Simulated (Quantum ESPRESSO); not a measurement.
# CrSe2: parallel and opposed starts

Aim: find out which collinear order of CrSe2 costs least.

Program: Quantum ESPRESSO 7.5. Level of theory: PBE with U = 3.5 eV on Cr d (ortho-atomic projectors); plane waves with GBRV 1.5 PBE potentials, no spin-orbit coupling. Results are calculated unless marked as measured.

### 1. Set-up

It takes space group P-3m1 (No. 164, trigonal). The conventional cell has a = 3.528 Å, b = 3.528 Å, c = 5.773 Å, α = 90.00°, β = 90.00°, γ = 120.00°. Cr has 6 Se at 2.49 Å nearest. Nearest to Se lie 3 Cr at 2.49 Å. Farther neighbours and most contacts between anions are not listed.

Structure file:

```cif
data_structure
_symmetry_space_group_name_H-M 'P-3m1'
_symmetry_Int_Tables_number 164
_cell_length_a 3.5281
_cell_length_b 3.5281
_cell_length_c 5.7730
_cell_angle_alpha 90.000
_cell_angle_beta 90.000
_cell_angle_gamma 120.000
_cell_volume 62.23
loop_
_atom_site_label
_atom_site_type_symbol
_atom_site_symmetry_multiplicity
_atom_site_Wyckoff_symbol
_atom_site_fract_x
_atom_site_fract_y
_atom_site_fract_z
_atom_site_occupancy
Cr1 Cr 1 a 0.00000 0.00000 0.00000 1
Se1 Se 2 d 0.66667 0.33333 0.75285 1
```

The cell comes from Materials Project 2023-11-01, a database of computed structures, and need not be the stable phase.

### 2. Run 1 (ferro +)

The signs are those of the starting moments on the seeded atoms, the atoms that are given a moment.

pw.in reads:

```
&CONTROL
  calculation = 'scf'
  prefix = 'pwscf'
  outdir = './tmp'
  pseudo_dir = './pseudo'
  disk_io = 'nowf'
  tprnfor = .true.
  tstress = .true.
/
&SYSTEM
  ibrav = 0
  nat = 3
  ntyp = 2
  ecutwfc = 40
  ecutrho = 280
  nbnd = 19
  occupations = 'smearing'
  smearing = 'fd'
  degauss = 0.00734986
  nspin = 2
  starting_magnetization(1) = 0.2143
  starting_magnetization(2) = 0
/
&ELECTRONS
  conv_thr = 3d-07
  electron_maxstep = 150
  mixing_beta = 0.5
  mixing_ndim = 12
/
ATOMIC_SPECIES
Cr     51.9961 cr_pbe_v1.5.uspp.F.UPF
Se     78.9710 se_pbe_v1.uspp.F.UPF
CELL_PARAMETERS bohr
   6.6670781185    0.0000000000    0.0000000000
  -3.3335390592    5.7738590195    0.0000000000
   0.0000000000    0.0000000000   10.9094396808
ATOMIC_POSITIONS crystal
Cr      0.0000000000    0.0000000000    0.0000000000
Se      0.6666666700    0.3333333300    0.7528510100
Se      0.3333333300    0.6666666700    0.2471489900
K_POINTS automatic
8 8 4 0 0 0
HUBBARD {ortho-atomic}
U Cr-3d 3.5000
```

Started as:

```console
$ OMP_NUM_THREADS=1 mpirun -n 2 pw.x -nk 2 -in pw.in > pw.out
```

What it wrote:

```text
Program PWSCF v.7.5 starts

     Message from routine setup:
     using ibrav=0 with symmetry is DISCOURAGED, use correct ibrav instead

     K-points division:     npool     =       2
     Subspace diagonalization in iterative solution of the eigenvalue problem:

     G-vector sticks info
     --------------------
     sticks:   dense  smooth     PW     G-vecs:    dense   smooth      PW
     Sum         847     499    151                33233    14401    2431

     Using Slab Decomposition

     bravais-lattice index     =            0
     lattice parameter (alat)  =       6.6671  a.u.
     unit-cell volume          =     419.9564 (a.u.)^3
     number of atoms/cell      =            3
     number of atomic types    =            2
     number of electrons       =        26.00
     number of Kohn-Sham states=           19
     kinetic-energy cutoff     =      40.0000  Ry
     charge density cutoff     =     280.0000  Ry
     scf convergence threshold =      3.0E-07
     mixing beta               =       0.5000
     number of iterations used =           12  plain     mixing
     Exchange-correlation= SLA  PW   PBE  PBE
                           (   1   4   3   4   0   0   0)
     Hubbard projectors: ortho-atomic
     Hubbard parameters of DFT+U (Dudarev formulation) in eV:
     U(Cr-3d) =  3.5000

     Internal variables: lda_plus_u =T, lda_plus_u_kind = 0

     Internal variables: orbital_resolved =F, hub_pot_fix =F, apply_U = F

     celldm(1)=   6.667078  celldm(2)=   0.000000  celldm(3)=   0.000000
     celldm(4)=   0.000000  celldm(5)=   0.000000  celldm(6)=   0.000000

     crystal axes: (cart. coord. in units of alat)
               a(1) = (   1.000000   0.000000   0.000000 )
               a(2) = (  -0.500000   0.866025   0.000000 )
               a(3) = (   0.000000   0.000000   1.636315 )

     reciprocal axes: (cart. coord. in units 2 pi/alat)
               b(1) = (  1.000000  0.577350 -0.000000 )
               b(2) = (  0.000000  1.154701  0.000000 )
               b(3) = (  0.000000 -0.000000  0.611129 )

     PseudoPot. # 1 for Cr read from file:
     cr_pbe_v1.5.uspp.F.UPF
     Pseudo is Ultrasoft + core correction, Zval = 14.0
     Generated by new atomic code, or converted to UPF format
     Using radial grid of  857 points,  6 beta functions with:
                l(1) =   0
                l(2) =   0
                l(3) =   1
                l(4) =   1
                l(5) =   2
                l(6) =   2
     Q(r) pseudized with  8 coefficients,  rinner =    0.950   0.950   0.950
                                                       0.950   0.950

     PseudoPot. # 2 for Se read from file:
     se_pbe_v1.uspp.F.UPF
     Pseudo is Ultrasoft + core correction, Zval =  6.0
     Generated by new atomic code, or converted to UPF format
     Using radial grid of  877 points,  6 beta functions with:
                l(1) =   0
                l(2) =   0
                l(3) =   1
                l(4) =   1
                l(5) =   2
                l(6) =   2
     Q(r) pseudized with  8 coefficients,  rinner =    1.300   1.300   1.300
                                                       1.300   1.300

     atomic species   valence    mass     pseudopotential
     Cr               14.00    51.99610     Cr( 1.00)
     Se                6.00    78.97100     Se( 1.00)

     Starting magnetic structure
     atomic species   magnetization
     Cr              0.214
     Se              0.000

     12 Sym. Ops., with inversion, found

   Cartesian axes

     site n.     atom                  positions (alat units)
         1        Cr     tau(   1) = (   0.0000000   0.0000000   0.0000000  )
         2        Se     tau(   2) = (   0.5000000   0.2886751   1.2319014  )
         3        Se     tau(   3) = (  -0.0000000   0.5773503   0.4044136  )

     number of k points=    35  Fermi-Dirac smearing, width (Ry)=  0.0073
                       cart. coord. in units 2pi/alat
        k(    1) = (   0.0000000   0.0000000   0.0000000), wk =   0.0039062
        k(    2) = (   0.0000000   0.0000000   0.1527823), wk =   0.0078125
        k(    3) = (   0.0000000   0.0000000  -0.3055646), wk =   0.0039062
        k(    4) = (   0.0000000   0.1443376   0.0000000), wk =   0.0234375
        k(    5) = (   0.0000000   0.1443376   0.1527823), wk =   0.0234375
        [... 30 further k-points ...]

     Dense  grid:    33233 G-vectors     FFT dimensions: (  36,  36,  60)

     Smooth grid:    14401 G-vectors     FFT dimensions: (  27,  27,  45)

     Check: negative core charge=   -0.000002
     Generating pointlists ...
     new r_m :   0.2908 (alat units)  1.9386 (a.u.) for type    1
     new r_m :   0.2908 (alat units)  1.9386 (a.u.) for type    2

     Initial potential from superposition of free atoms

     starting charge      24.9998, renormalised to      26.0000

     negative rho (up, down):  1.091E-03 7.033E-04

     STARTING HUBBARD OCCUPATIONS:

     =================== HUBBARD OCCUPATIONS ===================
     ------------------------ ATOM    1 ------------------------
     Tr[ns(  1)] (up, down, total) =   3.40000  0.00000  3.40000
     Atomic magnetic moment for atom   1 =   3.40000
     [... lines left out ...]
     Number of occupied Hubbard levels =    3.4000

     Atomic wfc used for Hubbard projectors are orthogonalized

     Starting wfcs are   18 randomized atomic wfcs +    1 random wfcs

     Self-consistent Calculation

     iteration #  1     ecut=    40.00 Ry     beta= 0.50
     Davidson diagonalization with overlap
     ethr =  1.00E-02,  avg # of iterations =  4.6

     =================== HUBBARD OCCUPATIONS ===================
     ------------------------ ATOM    1 ------------------------
     Tr[ns(  1)] (up, down, total) =   3.17941  0.47597  3.65538
     Atomic magnetic moment for atom   1 =   2.70344
     [... lines left out ...]
     Number of occupied Hubbard levels =    3.6554

     negative rho (up, down):  6.803E-04 1.397E-03

     total energy              =    -262.26086127 Ry
     estimated scf accuracy    <       0.71703071 Ry

     total magnetization       =     2.07 Bohr mag/cell
     absolute magnetization    =     3.20 Bohr mag/cell

     iteration #  2     ecut=    40.00 Ry     beta= 0.50
     Davidson diagonalization with overlap
     ethr =  2.76E-03,  avg # of iterations =  3.3

     negative rho (up, down):  4.153E-04 1.296E-03

     total energy              =    -261.82953965 Ry
     estimated scf accuracy    <       7.20664534 Ry

     total magnetization       =     2.01 Bohr mag/cell
     absolute magnetization    =     2.51 Bohr mag/cell

     iteration #  3     ecut=    40.00 Ry     beta= 0.50
     Davidson diagonalization with overlap
     ethr =  2.76E-03,  avg # of iterations =  2.3

     negative rho (up, down):  8.191E-05 1.562E-03

     total energy              =    -262.61264749 Ry
     estimated scf accuracy    <       0.06805200 Ry

     total magnetization       =     2.41 Bohr mag/cell
     absolute magnetization    =     3.61 Bohr mag/cell

     [... further iterations left out ...]

     iteration #  7     ecut=    40.00 Ry     beta= 0.50
     Davidson diagonalization with overlap
     ethr =  8.46E-07,  avg # of iterations =  4.1

     negative rho (up, down):  0.000E+00 3.561E-03

     total energy              =    -262.63459338 Ry
     estimated scf accuracy    <       0.00002962 Ry

     total magnetization       =     2.58 Bohr mag/cell
     absolute magnetization    =     4.00 Bohr mag/cell

     iteration #  8     ecut=    40.00 Ry     beta= 0.50
     Davidson diagonalization with overlap
     ethr =  1.14E-07,  avg # of iterations =  4.5

     negative rho (up, down):  0.000E+00 3.565E-03

     total energy              =    -262.63461397 Ry
     estimated scf accuracy    <       0.00000173 Ry

     total magnetization       =     2.58 Bohr mag/cell
     absolute magnetization    =     4.02 Bohr mag/cell

     iteration #  9     ecut=    40.00 Ry     beta= 0.50
     Davidson diagonalization with overlap
     ethr =  6.67E-09,  avg # of iterations =  4.5

     negative rho (up, down):  0.000E+00 3.599E-03

     total energy              =    -262.63461498 Ry
     estimated scf accuracy    <       0.00000101 Ry

     total magnetization       =     2.58 Bohr mag/cell
     absolute magnetization    =     4.02 Bohr mag/cell

     iteration # 10     ecut=    40.00 Ry     beta= 0.50
     Davidson diagonalization with overlap
     ethr =  3.87E-09,  avg # of iterations =  2.3

     negative rho (up, down):  0.000E+00 3.596E-03

     Magnetic moment per site  (integrated on atomic sphere of radius R)
     atom   1 (R=0.291)  charge= 12.1086  magn=  2.9921
     atom   2 (R=0.291)  charge=  3.6854  magn= -0.2529
     atom   3 (R=0.291)  charge=  3.6854  magn= -0.2529

     End of self-consistent calculation

     =================== HUBBARD OCCUPATIONS ===================
     ------------------------ ATOM    1 ------------------------
     Tr[ns(  1)] (up, down, total) =   3.93018  0.58001  4.51019
     Atomic magnetic moment for atom   1 =   3.35018
     [... lines left out ...]
     Number of occupied Hubbard levels =    4.5102

     [... lines left out ...]
     the Fermi energy is     7.5147 ev

!    total energy              =    -262.63461819 Ry
     estimated scf accuracy    <       0.00000015 Ry
     smearing contrib. (-TS)   =      -0.00314404 Ry
     internal energy E=F+TS    =    -262.63147415 Ry

     The total energy is F=E-TS. E is the sum of the following terms:
     one-electron contribution =    -141.65738038 Ry
     hartree contribution      =      80.43186578 Ry
     xc contribution           =     -82.04048511 Ry
     ewald contribution        =    -119.50823391 Ry
     Hubbard energy            =       0.14275948 Ry

     total magnetization       =     2.57 Bohr mag/cell
     absolute magnetization    =     4.03 Bohr mag/cell

     convergence has been achieved in  10 iterations

     negative rho (up, down):  0.000E+00 3.596E-03

     Forces acting on atoms (cartesian axes, Ry/au):

     atom    1 type  1   force =    -0.00000000    0.00000000    0.00000000
     atom    2 type  2   force =    -0.00000000   -0.00000000   -0.02175968
     atom    3 type  2   force =     0.00000000    0.00000000    0.02175968

     Total force =     0.030773     Total SCF correction =     0.000090

     Computing stress (Cartesian axis) and pressure

     negative rho (up, down):  0.000E+00 3.596E-03
          total   stress  (Ry/bohr**3)                   (kbar)     P=       54.17
   0.00039632  -0.00000000  -0.00000000           58.30       -0.00       -0.00
  -0.00000000   0.00039632  -0.00000000           -0.00       58.30       -0.00
  -0.00000000  -0.00000000   0.00031204           -0.00       -0.00       45.90

=------------------------------------------------------------------------------=
   JOB DONE.
=------------------------------------------------------------------------------=
```

Wall time 30 s (2 MPI ranks of Arm Neoverse V2, shared host); peak memory 0.27 GiB; 60 s of CPU time.

Spin moment in the atom's sphere by atom:

| atom | spin moment in the atom's sphere (μB) |
| --- | --- |
| Cr1 | 2.99 |
| Se2 | -0.25 |
| Se3 | -0.25 |

Numbers from this step:

| Property | Result |
| --- | --- |
| smearing term TS | 0.04278 eV |
| pressure | 5.417 GPa |
| magnetization | 2.573 μB |
| absolute magnetization | 4.031 μB |
| final state | ferromagnetic |

(Continued in part 2 of 3.)

[Logs and program files are shortened in this print: banners, set-up blocks, solver, clock and traceback lines can be left out without a mark of their own.]

[Logs are printed without paths, hosts, clocks, repeated set-up lines and the standing remarks that a program may print on its own settings, such as how far it seeks lower states.]

[Hosts, paths, dates, database ids (printed as entryN), source tags and the programs' standing remarks are cut or masked in the printed files.]

[Where a cell is said to come from a database of computed structures, the database is the Materials Project.]
